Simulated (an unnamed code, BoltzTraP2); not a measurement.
# Band extrema and thermoelectric coefficients of Ba2NF

Aim: where do the bands of Ba2NF have their extrema, how heavy are electrons and holes, and what Seebeck coefficient follows?

Calculated with the unnamed code; DFT LDA, scalar-relativistic, plane waves, PAW.

### Step 1. The starting structure

The structure is trigonal, space group R-3m (No. 166). Conventional cell: a = 4.022 Å, b = 4.022 Å, c = 20.025 Å, α = 90.00°, β = 90.00°, γ = 120.00°. Nearest to Ba lie 3 N at 2.77 Å and 3 F at 2.95 Å. Nearest to N lie 6 Ba at 2.77 Å. Nearest to F lie 6 Ba at 2.95 Å. Farther neighbours and most contacts between anions are not listed.

### Step 2. A first look on a coarse mesh

A coarse mesh with broad smearing shows cheaply whether there is a gap and how far the cell is from rest. The later settings follow from it.

Contents of input.yaml:

```yaml
crystal:
  lattice:
    - [2.010822, 1.160949, 6.675103]
    - [-2.010822, 1.160949, 6.675103]
    - [0.0, -2.321898, 6.675103]
  atoms:
    - { symbol: Ba, position: [0.75764, 0.75764, 0.75764] }
    - { symbol: Ba, position: [0.24236, 0.24236, 0.24236] }
    - { symbol: "N", position: [0.5, 0.5, 0.5] }
    - { symbol: F, position: [1.0, 0.0, 0.0] }
kpoints:
  mp_grid: { grid: [6, 6, 6] }
hamiltonian:
  xc: lda
scf:
  occupations: { method: gaussian, width: 0.1 }
output:
  forces: true
  stress: true
  eigenvalues: true
```

Started as:

```sh
$ dft run input.yaml --threads 2 --pin off --max-ram 5120MiB --backend cpu --events-out ev --progress --plain --runs-dir out
```

Numbers of over 12 decimals in the logs are rounded to 6 here.

Output:

```text
basis.fft_grid_basis auto: the FFT boxes are laid along the combinations [[1, 0, -1], [0, 1, -1], [0, 0, 1]] of the cell's own vectors, 4.022, 4.022 and 7.067 Å long. The dense box has 27×27×48 points. Along the cell's own vectors, as sized, it would have 48×48×48, 3.16 times as many. Of the 12 symmetry operations that the crystal satisfies within crystal.symmetry.tolerance (time reversal apart; of a slab, those that [...]
Engine: dft, aarch64-unknown-linux-gnu
Pseudopotentials: kind: paw
Pseudopotential: Ba, paw, valence charge 10, recommended cutoff 420 eV (normal), Ba.paw
Pseudopotential: N, paw, valence charge 5, recommended cutoff 420 eV (normal), N.paw
Pseudopotential: F, paw, valence charge 7, recommended cutoff 420 eV (normal), F.paw
Functional definition: SPW92
  exchange = slater_x
  correlation = pw_c
Crystal: 4 atoms, lattice volume = 93.497 Å³
Basis set: ecut = 420 eV, 1829 PW (Γ), FFT grids on a1−a3, a2−a3, a3
Bands: 20, of which v1, the nominal top of the filled ones, is band 16 counted from 1 (15 counted from 0)
Symmetry: 12 space group operations
Space group: R-3m (ITA 166), of the structure as read, at distance tolerance 4.5e-5 Å
k-points: 32 of 216
Non-local potential: Ba, projectors of the file, l = 0: 3, l = 1: 2, l = 2: 2, l = 3: 2
Non-local potential: N, projectors of the file, l = 0: 2, l = 1: 2, l = 2: 1
Non-local potential: F, projectors of the file, l = 0: 2, l = 1: 2, l = 2: 1
PAW form: soft (Blöchl's): semilocal exchange-correlation on the pseudo side does not see the compensation charge
PAW frozen core: Ba, regenerated for the run's functional, and the local potential with it (the file was generated under x = pbe(κ = 0.804, μ = 0.219515), c = pbe(β = 0.066725))
PAW frozen core: N, regenerated for the run's functional, and the local potential with it (the file was generated under x = pbe(κ = 0.804, μ = 0.219515), c = pbe(β = 0.066725))
PAW frozen core: F, regenerated for the run's functional, and the local potential with it (the file was generated under x = pbe(κ = 0.804, μ = 0.219515), c = pbe(β = 0.066725))
PAW one-centre angular grid: Ba, 194 points (default); XC on 64 Gauss nodes
PAW one-centre angular grid: N, 110 points (default); XC on 64 Gauss nodes
PAW one-centre angular grid: F, 110 points (default); XC on 64 Gauss nodes
Initial density: superposition of atomic densities (neutral atoms: chi_scale 0, normalization atom), corrected by the library's trained network
Initial wavefunctions: pseudopotential atomic-orbital guess
Functional: x = slater, c = lda
SCF iter   1: F=—  HF=-12731.316193 eV  |F-HF|=—  |Δ(HF+E_count)|=         —  Δρ=1.31e-2  dr2=1.71e-1  ethr=1.77e-3  ⟨swp⟩=6.8  Hψ=3605  notcnv=0
preconditioner: auto → Resta (q_TF=auto, 2.282 Å⁻¹)  ε∞=4.3  [insulator: Δε(μ)=0.760 eV  Ē_g=10.753 eV  σ=0.100 eV  W_gap=1.00  n_scr=22 (ndim 8)  ℏωp=19.6 eV  f_vac=0.010  D(μ)=0.00/eV (n_scr^D=0)  ε∞_Penn≈4.3]
SCF iter   2: F=—  HF=-12731.285683 eV  |F-HF|=—  |Δ(HF+E_count)|=   3.05e-2  Δρ=6.77e-3  dr2=3.29e-2  ethr=5.33e-4  ⟨swp⟩=2.3  Hψ=1475  notcnv=0
SCF iter   3: F=—  HF=-12731.279545 eV  |F-HF|=—  |Δ(HF+E_count)|=   6.14e-3  Δρ=1.98e-3  dr2=2.93e-3  ethr=1.03e-4  ⟨swp⟩=2.0  Hψ=877  notcnv=0
SCF iter   4: F=—  HF=-12731.279189 eV  |F-HF|=—  |Δ(HF+E_count)|=   3.56e-4  Δρ=1.00e-3  dr2=7.70e-4  ethr=9.14e-6  ⟨swp⟩=2.0  Hψ=726  notcnv=0
SCF iter   5: F=—  HF=-12731.279060 eV  |F-HF|=—  |Δ(HF+E_count)|=   1.29e-4  Δρ=1.58e-4  dr2=2.76e-5  ethr=2.41e-6  ⟨swp⟩=2.0  Hψ=832  notcnv=0
SCF iter   6: F=—  HF=-12731.279066 eV  |F-HF|=—  |Δ(HF+E_count)|=   5.80e-6  Δρ=3.79e-5  dr2=2.13e-6  ethr=8.61e-8  ⟨swp⟩=3.0  Hψ=1249  notcnv=0
SCF iter   7: F=—  HF=-12731.279067 eV  |F-HF|=—  |Δ(HF+E_count)|=   3.10e-7  Δρ=1.39e-5  dr2=3.17e-7  ethr=6.66e-9  ⟨swp⟩=2.2  Hψ=1066  notcnv=0
SCF iter   8: F=-12731.279067 eV  HF=-12731.279067 eV  |F-HF|=1.22e-10  |Δ(HF+E_count)|=   2.75e-8  Δρ=2.22e-6  dr2=3.54e-9  ethr=3.13e-10  ⟨swp⟩=5.4  Hψ=2930  notcnv=0
SCF 1 converged in 8 iterations: F = -12731.279067 eV  dr2 = 3.54e-9
  greatest PAW one-centre occupation: 0.956 electrons in one spin orbital (limit 2), on the Ba atom at site 1 (counted from 0), in its partial waves of l = 0
SCF converged after 8 iterations
Free energy (F): -12731.279067 eV
Harris-Foulkes:  -12731.279067 eV  (|F-HF|=1.22e-10)
Internal energy: -12731.279067 eV  (E = F + TS)
E sigma→0 (E₀):  -12731.279067 eV
Fermi energy:    8.786200 eV
--- Per-component energies (eV) ---
  E_band       = -84.730060
  E_kinetic    = 670.065018
  E_local      = -1304.456390  (includes V_loc(G=0)·N_el)
  E_nonlocal   = 243.032926
  E_hartree    = 459.838504
  E_xc         = -472.365808
  E_vxc        = -450.160197  (∫ρ·V_xc dr)
  E_paw        = -10419.783862  (= ΣΔE_a)
  E_vpaw       = -162.891015  (= ΣTr[D̂ρ^β])
  E_aug_tail   = 0.002094  (compensation charges beyond the density's cutoff)
  E_ewald      = -1908.369875
  E_core_change = 0.758327  (= ΣΔE_core)
  E_smearing   = -0.000000  (= −TS)
  E_closure    = 0.000000  (closes the sum)
  Σ components = -12731.279067   (vs F -12731.279067, Δ=0.00e0)
--- Forces (eV/Å), atoms counted from 1 ---
  atom   1  Ba     0.00000000    -0.00000000     0.21726976
  atom   2  Ba     0.00000000     0.00000000    -0.21726976
  atom   3  N      0.00000000    -0.00000000    -0.00000000
  atom   4  F      0.00000000     0.00000000     0.00000000
  max |Σ_I F_I| component: 2.78e-17 eV/Å
--- Stress (GPa, compression-positive) ---
       -4.784206       0.000000       0.000000
        0.000000      -4.784206       0.000000
        0.000000       0.000000      -4.644655
  P = ⅓ Tr σ = -4.7377 GPa (-47.377 kbar)
--- Band table (eV; the first three rows and the last of 32) ---
  k-point 0: bands = [... 12 lower, 3.1356, 7.1896, 7.9079, 7.9079, 9.8145, 11.6644, 11.8183, 11.8183]
  k-point 1: bands = [... 12 lower, 3.1495, 7.4438, 7.7197, 7.9836, 10.5916, 11.0757, 12.0099, 12.1968]
  k-point 2: bands = [... 12 lower, 3.1688, 7.5495, 8.1028, 8.1699, 10.4260, 11.1353, 12.0804, 12.3815]
  k-point 31: bands = [... 12 lower, 3.1455, 6.9952, 7.8428, 7.8428, 10.9642, 10.9856, 12.1185, 12.3874]
```

Run time: 2.2 s. Hardware: 2 threads of Arm Neoverse V2, shared host; peak memory 0.35 GiB; 3.7 s of CPU time.

This step gave:

```yaml
free_energy: -12731.2791 eV
pressure: -4.738 GPa
energy_per_atom: -3182.8198 eV
volume_per_atom: 23.37 Å³
vbm_k: 0, -0.5, -0.5
cbm_k: 0, -0.5, -0.5
gap_on_the_ground_state_mesh: 0.9196 eV
direct_gap_on_the_ground_state_mesh: 0.9196 eV
```

Force by atom:

| atom | x (eV/Å) | y (eV/Å) | z (eV/Å) | size |
| --- | --- | --- | --- | --- |
| Ba1 | 0.000 | 0.000 | 0.217 | 0.217 |
| Ba2 | 0.000 | 0.000 | -0.217 | 0.217 |
| N3 | 0.000 | 0.000 | 0.000 | 0.000 |
| F4 | 0.000 | 0.000 | 0.000 | 0.000 |

The cell starts stretched (-4.7 GPa), and the mesh shows a gap of 0.92 eV.

### Step 3. Relaxing the structure

Band edges move by tens of meV for each per cent of volume, so cell and ions are relaxed before anything is read from the bands.

input.yaml, the sections that differ from step 2:

```yaml
kpoints:
  mp_grid: { grid: [9, 9, 9] }
scf:
  occupations: { method: gaussian, width: 0.02 }
relax:
  adjacent_minimum: "off"
  f_tol: 0.005
  max_steps: 80
  cell: { stress_tol: 0.05 }
# crystal, hamiltonian, output: as in step 2
```

Output:

```text
[...]
Crystal: 4 atoms, lattice volume = 93.497 Å³
Basis set: ecut = 420 eV, 1829 PW (Γ), FFT grids on a1−a3, a2−a3, a3
Bands: 20, of which v1, the nominal top of the filled ones, is band 16 counted from 1 (15 counted from 0)
Symmetry: 12 space group operations
[...]
k-points: 85 of 729
[...]
SCF iter   1: F=—  HF=-12731.315568 eV  |F-HF|=—  |Δ(HF+E_count)|=         —  Δρ=1.31e-2  dr2=1.70e-1  ethr=1.77e-3  ⟨swp⟩=7.7  Hψ=9927  notcnv=0
[...]
SCF iter   8: F=-12731.279142 eV  HF=-12731.279142 eV  |F-HF|=3.71e-10  |Δ(HF+E_count)|=   3.17e-8  Δρ=1.92e-6  dr2=2.64e-9  ethr=3.13e-10  ⟨swp⟩=4.9  Hψ=7212  notcnv=0
SCF 1 converged in 8 iterations: F = -12731.279142 eV  dr2 = 2.64e-9
[...]
relax step   1: F+E_penalty+E_count = -12731.27914198 eV  Δ(F+E_penalty+E_count) = +0.000e0 eV  max|allowed force component| = 2.165e-1 eV/Å  Δτ_max = 0.0000 Å  P = -4.736 GPa  Ω = 93.497 Å³  (8 SCF iters, dr2 threshold 1.00e-7 eV, accepted)
Crystal: 4 atoms, lattice volume = 80.583 Å³
Basis set: ecut = 420 eV, 1551 PW (Γ), FFT grids on a1−a3, a2−a3, a3
[...]
SCF iter   1: F=—  HF=-12731.772918 eV  |F-HF|=—  |Δ(HF+E_count)|=         —  Δρ=4.23e-2  dr2=2.92e0  ethr=3.10e-3  ⟨swp⟩=7.8  Hψ=10497  notcnv=0
[...]
SCF iter   8: F=-12731.149548 eV  HF=-12731.149548 eV  |F-HF|=1.48e-8  |Δ(HF+E_count)|=   9.65e-7  Δρ=1.23e-5  dr2=1.23e-7  ethr=1.25e-9  ⟨swp⟩=5.1  Hψ=9176  notcnv=0
SCF 2 converged in 8 iterations: F = -12731.149548 eV  dr2 = 1.23e-7
[...]
relax step   2: F+E_penalty+E_count = -12731.14954785 eV  Δ(F+E_penalty+E_count) = +1.296e-1 eV  max|allowed force component| = 1.641e0 eV/Å  Δτ_max = 0.0870 Å  P = +7.418 GPa  Ω = 80.583 Å³  energy of the carried Pulay correction = +2.684e-2 eV  (8 SCF iters, dr2 threshold 4.00e-7 eV, rejected (line search))
Crystal: 4 atoms, lattice volume = 87.391 Å³
Basis set: ecut = 420 eV, 1737 PW (Γ), FFT grids on a1−a3, a2−a3, a3
SCF iter   1: F=—  HF=-12732.058126 eV  |F-HF|=—  |Δ(HF+E_count)|=         —  Δρ=4.67e-2  dr2=4.83e0  ethr=3.10e-3  ⟨swp⟩=7.8  Hψ=9377  notcnv=0
[...]
SCF iter  11: F=-12731.389835 eV  HF=-12731.389835 eV  |F-HF|=3.64e-12  |Δ(HF+E_count)|=  5.46e-12  Δρ=4.87e-8  dr2=2.18e-12  ethr=1.00e-12  ⟨swp⟩=4.5  Hψ=6193  notcnv=0
SCF 3 converged in 11 iterations: F = -12731.389835 eV  dr2 = 2.18e-12
relax step   3: F+E_penalty+E_count = -12731.38983486 eV  Δ(F+E_penalty+E_count) = -1.107e-1 eV  max|allowed force component| = 4.169e-1 eV/Å  Δτ_max = 0.0428 Å  P = -1.664 GPa  Ω = 87.391 Å³  energy of the carried Pulay correction = +1.221e-2 eV  (11 SCF iters, accepted)
[...]
relax step   4: F+E_penalty+E_count = -12731.40897152 eV  Δ(F+E_penalty+E_count) = -1.914e-2 eV  max|allowed force component| = 1.717e-1 eV/Å  Δτ_max = 0.0297 Å  P = +0.682 GPa  Ω = 85.127 Å³  energy of the carried Pulay correction = +1.695e-2 eV  (7 SCF iters, dr2 threshold 4.00e-7 eV, accepted)
[...]
relax step   5: F+E_penalty+E_count = -12731.41288162 eV  Δ(F+E_penalty+E_count) = -3.910e-3 eV  max|allowed force component| = 1.499e-2 eV/Å  Δτ_max = 0.0031 Å  P = -0.005 GPa  Ω = 85.852 Å³  energy of the carried Pulay correction = +1.542e-2 eV  (6 SCF iters, dr2 threshold 4.00e-7 eV, accepted)
[...]
relax step   6: F+E_penalty+E_count = -12731.41297677 eV  Δ(F+E_penalty+E_count) = -9.515e-5 eV  max|allowed force component| = 1.787e-4 eV/Å  Δτ_max = 0.0009 Å  P = -0.001 GPa  Ω = 85.824 Å³  energy of the carried Pulay correction = +1.548e-2 eV  (6 SCF iters, dr2 threshold 1.40e-8 eV, accepted)
[...]
relax step   7: F+E_penalty+E_count = -12731.40308803 eV  Δ(F+E_penalty+E_count) = +9.889e-3 eV  max|allowed force component| = 6.079e-5 eV/Å  Δτ_max = 0.0000 Å  P = -0.216 GPa  Ω = 85.824 Å³  stress off target by 2.17e-1 GPa  SCF on the basis re-selected at this cell (its energy is not comparable with the rows above)  (7 SCF iters)
[...]
relax step   8: F+E_penalty+E_count = -12731.40388795 eV  Δ(F+E_penalty+E_count) = -7.999e-4 eV  max|allowed force component| = 2.274e-4 eV/Å  Δτ_max = 0.0016 Å  P = -0.006 GPa  Ω = 85.536 Å³  energy of the carried Pulay correction = +5.999e-4 eV  (5 SCF iters, dr2 threshold 1.18e-7 eV, accepted)
[...]
SCF iter   1: F=—  HF=-12731.403291 eV  |F-HF|=—  |Δ(HF+E_count)|=         —  Δρ=3.19e-5  dr2=2.19e-7  ethr=8.72e-7  ⟨swp⟩=3.3  Hψ=13829  notcnv=0
eigensolver tolerance schedule: the retry pair's looser diagonalisation over-reported the residual by 1272.95 of it (diagonalisation noise at 0.56 of the residual, at the tolerance the schedule requests for it); recorded, not acted on — ethr = c·dr2/N_el stays at c = 1.0e-1
[...]
SCF iter   2: F=—  HF=-12731.403291 eV  |F-HF|=—  |Δ(HF+E_count)|=   4.70e-7  Δρ=1.60e-5  dr2=9.52e-8  ethr=6.84e-10  ⟨swp⟩=2.2  Hψ=3100  notcnv=0
[...]
SCF iter   6: F=-12731.403291 eV  HF=-12731.403291 eV  |F-HF|=2.73e-11  |Δ(HF+E_count)|=  2.91e-11  Δρ=1.83e-7  dr2=3.06e-11  ethr=1.00e-12  ⟨swp⟩=3.8  Hψ=7759  notcnv=0
SCF 9 converged in 6 iterations: F = -12731.403291 eV  dr2 = 3.06e-11
relax step   9: F+E_penalty+E_count = -12731.40329144 eV  Δ(F+E_penalty+E_count) = +5.965e-4 eV  max|allowed force component| = 2.723e-4 eV/Å  Δτ_max = 0.0000 Å  P = -0.013 GPa  Ω = 85.536 Å³  stress off target by 1.34e-2 GPa  SCF on the basis re-selected at this cell (its energy is not comparable with the rows above)  (6 SCF iters)
[...]
SCF converged after 6 iterations
Free energy (F): -12731.403291 eV
[...]
Internal energy: -12731.403291 eV  (E = F + TS)
E sigma→0 (E₀):  -12731.403291 eV
Fermi energy:    9.776444 eV
[...]
--- Forces (eV/Å), atoms counted from 1 ---
  atom   1  Ba    -0.00000000    -0.00000000    -0.00027232
  atom   2  Ba     0.00000000     0.00000000     0.00027232
  atom   3  N      0.00000000     0.00000000    -0.00000000
  atom   4  F      0.00000000     0.00000000     0.00000000
  max |Σ_I F_I| component: 2.02e-28 eV/Å
--- Stress (GPa, compression-positive) ---
       -0.013391       0.000000      -0.000000
        0.000000      -0.013391      -0.000000
       -0.000000      -0.000000      -0.012927
  P = ⅓ Tr σ = -0.0132 GPa (-0.132 kbar)
--- Band table (eV; the first three rows and the last of 85) ---
  k-point 0: bands = [... 12 lower, 3.8800, 8.1432, 8.8567, 8.8567, 11.2897, 12.7642, 12.9358, 12.9358]
  k-point 1: bands = [... 12 lower, 3.9142, 8.2806, 8.7217, 8.9002, 11.7231, 12.4627, 13.0063, 13.2061]
  k-point 2: bands = [... 12 lower, 3.9260, 8.4954, 8.8643, 9.0001, 11.8519, 12.3187, 13.2054, 13.5713]
  k-point 84: bands = [... 12 lower, 3.8968, 8.1877, 8.8415, 8.8485, 11.8288, 12.1796, 13.0778, 13.7173]
--- Relaxed structure (7 steps of the walk, 6 accepted, 2 SCFs on fresh bases) ---
  F+E_penalty+E_count = -12731.40329144 eV   max|allowed force component| = 2.723e-4 eV/Å   (the final SCF, on the basis selected at the relaxed cell)
  cell:  # Å, volume = 85.5362 Å³
    - [1.952704, 1.127394, 6.475691]
    - [-1.952704, 1.127394, 6.475691]
    - [0, -2.254789, 6.475691]
  atoms:
    - { symbol: Ba, position: [0.756708, 0.756708, 0.756708] }
    - { symbol: Ba, position: [0.243292, 0.243292, 0.243292] }
    - { symbol: N, position: [0.500000, 0.500000, 0.500000] }
    - { symbol: F, position: [1.000000, -5.551115123125783e-17, 0.0] }
```

It took 37 s on 2 threads; peak memory 0.45 GiB.

The steps of the relaxation:

| step | energy less that of the first step (eV) | largest force component (eV/Å) | pressure (GPa) | volume (Å³) |
| --- | --- | --- | --- | --- |
| 1 | 0.0000 | 0.2165 | -4.74 | 93.50 |
| 2 | 0.1296 | 1.6411 | 7.42 | 80.58 |
| 3 | -0.1107 | 0.4169 | -1.66 | 87.39 |
| 4 | -0.1298 | 0.1717 | 0.68 | 85.13 |
| 5 | -0.1337 | 0.0150 | 0.00 | 85.85 |
| 6 | -0.1338 | 0.0002 | 0.00 | 85.82 |
| 7* | -0.1239 | 0.0001 | -0.22 | 85.82 |
| 8 | -0.1247 | 0.0002 | -0.01 | 85.54 |
| 9* | -0.1241 | 0.0003 | -0.01 | 85.54 |

Relaxation steps marked * repeat the geometry before them on a plane-wave basis chosen anew for their cell, so energy and pressure can jump there. Relaxation step 2 was tried and not accepted.

Forces are held to the 12 operations that the run works with; a distortion that breaks them can't arise in this run.

| conventional cell, symmetrised | before | after | change |
| --- | --- | --- | --- |
| a (Å) | 4.022 | 3.905 | -2.9 % |
| b (Å) | 4.022 | 3.905 | -2.9 % |
| c (Å) | 20.025 | 19.427 | -3.0 % |
| volume (Å³/atom) | 23.37 | 21.38 | -8.5 % |

The atoms that moved most (Å, as changes of fractional coordinates times the final cell):

| atom | dx | dy | dz | length |
| --- | --- | --- | --- | --- |
| Ba2 | 0.000 | 0.000 | 0.018 | 0.018 |
| Ba1 | 0.000 | 0.000 | -0.018 | 0.018 |

Final coordinates:

```
Ba N F
1.0
     1.95270    1.12739    6.47569
    -1.95270    1.12739    6.47569
     0.00000   -2.25479    6.47569
Ba N F
2 1 1
Direct
  0.75671 0.75671 0.75671
  0.24329 0.24329 0.24329
  0.50000 0.50000 0.50000
  0.00000 0.00000 0.00000
```

Numbers from this step:

| Property | Result |
| --- | --- |
| free energy | -12731.4033 eV |
| pressure | -0.01324 GPa |
| energy per atom | -3182.8508 eV |
| volume per atom | 21.38 Å³ |
| VBM k | 0, 0.4444, -0.4444 |
| CBM k | 0.1111, -0.4444, -0.4444 |
| gap on the ground-state mesh | 0.7749 eV |
| direct gap on the ground-state mesh | 0.8127 eV |

The relaxation ends with a largest force component of 2.7e-4 eV/Å and a pressure of -0.01 GPa.

### Step 4. Relaxation

This relaxation starts from the cell in which the run before ended, with a plane-wave basis chosen for that cell.

input.yaml, the sections that differ from step 3:

```yaml
crystal:
  lattice:
    - [1.9527042535, 1.1273943264, 6.4756913185]
    - [-1.9527042535, 1.1273943264, 6.4756913185]
    - [0.0, -2.2547886528, 6.4756913185]
  atoms:
    - { symbol: Ba, position: [0.7567083396, 0.7567083396, 0.7567083396] }
    - { symbol: Ba, position: [0.2432916604, 0.2432916604, 0.2432916604] }
    - { symbol: "N", position: [0.5, 0.5, 0.5] }
    - { symbol: F, position: [1.0, 0.0, 0.0] }
# kpoints, hamiltonian, scf, output, relax: as in step 3
```

Output:

```text
[...]
Crystal: 4 atoms, lattice volume = 85.536 Å³
Basis set: ecut = 420 eV, 1701 PW (Γ), FFT grids on a1−a3, a2−a3, a3
Bands: 20, of which v1, the nominal top of the filled ones, is band 16 counted from 1 (15 counted from 0)
Symmetry: 12 space group operations
[...]
k-points: 85 of 729
[...]
cell:  # Å, volume = 85.5362 Å³
    - [1.952704, 1.127394, 6.4756913185]
    - [-1.952704, 1.127394, 6.4756913185]
    - [0.0, -2.254789, 6.4756913185]
  atoms:
    - { symbol: Ba, position: [0.756708, 0.756708, 0.756708] }
    - { symbol: Ba, position: [0.243292, 0.243292, 0.243292] }
    - { symbol: N, position: [0.500000, 0.500000, 0.500000] }
    - { symbol: F, position: [1.000000, -5.551115123125783e-17, 0.0] }
[key lines of the parts left out:]
SCF converged after 6 iterations
Free energy (F): -12731.403291 eV
Fermi energy:    9.776445 eV
P = ⅓ Tr σ = -0.0132 GPa (-0.132 kbar)
```

The job ended after 7.9 s (2 threads; peak memory 0.43 GiB).

Little changed from the start: no atom moved by 0.005 Å and no cell edge by 0.1 %.

(Continued in part 2 of 3.)

[Launcher and loader lines and one remark on files are left out of these logs.]

[Logs are printed without paths, hosts, clocks, repeated set-up lines and the standing remarks that a program may print on its own settings, such as how far it seeks lower states.]

[Hosts, paths, dates, database ids (printed as entryN), source tags and the programs' standing remarks are cut or masked in the printed files.]
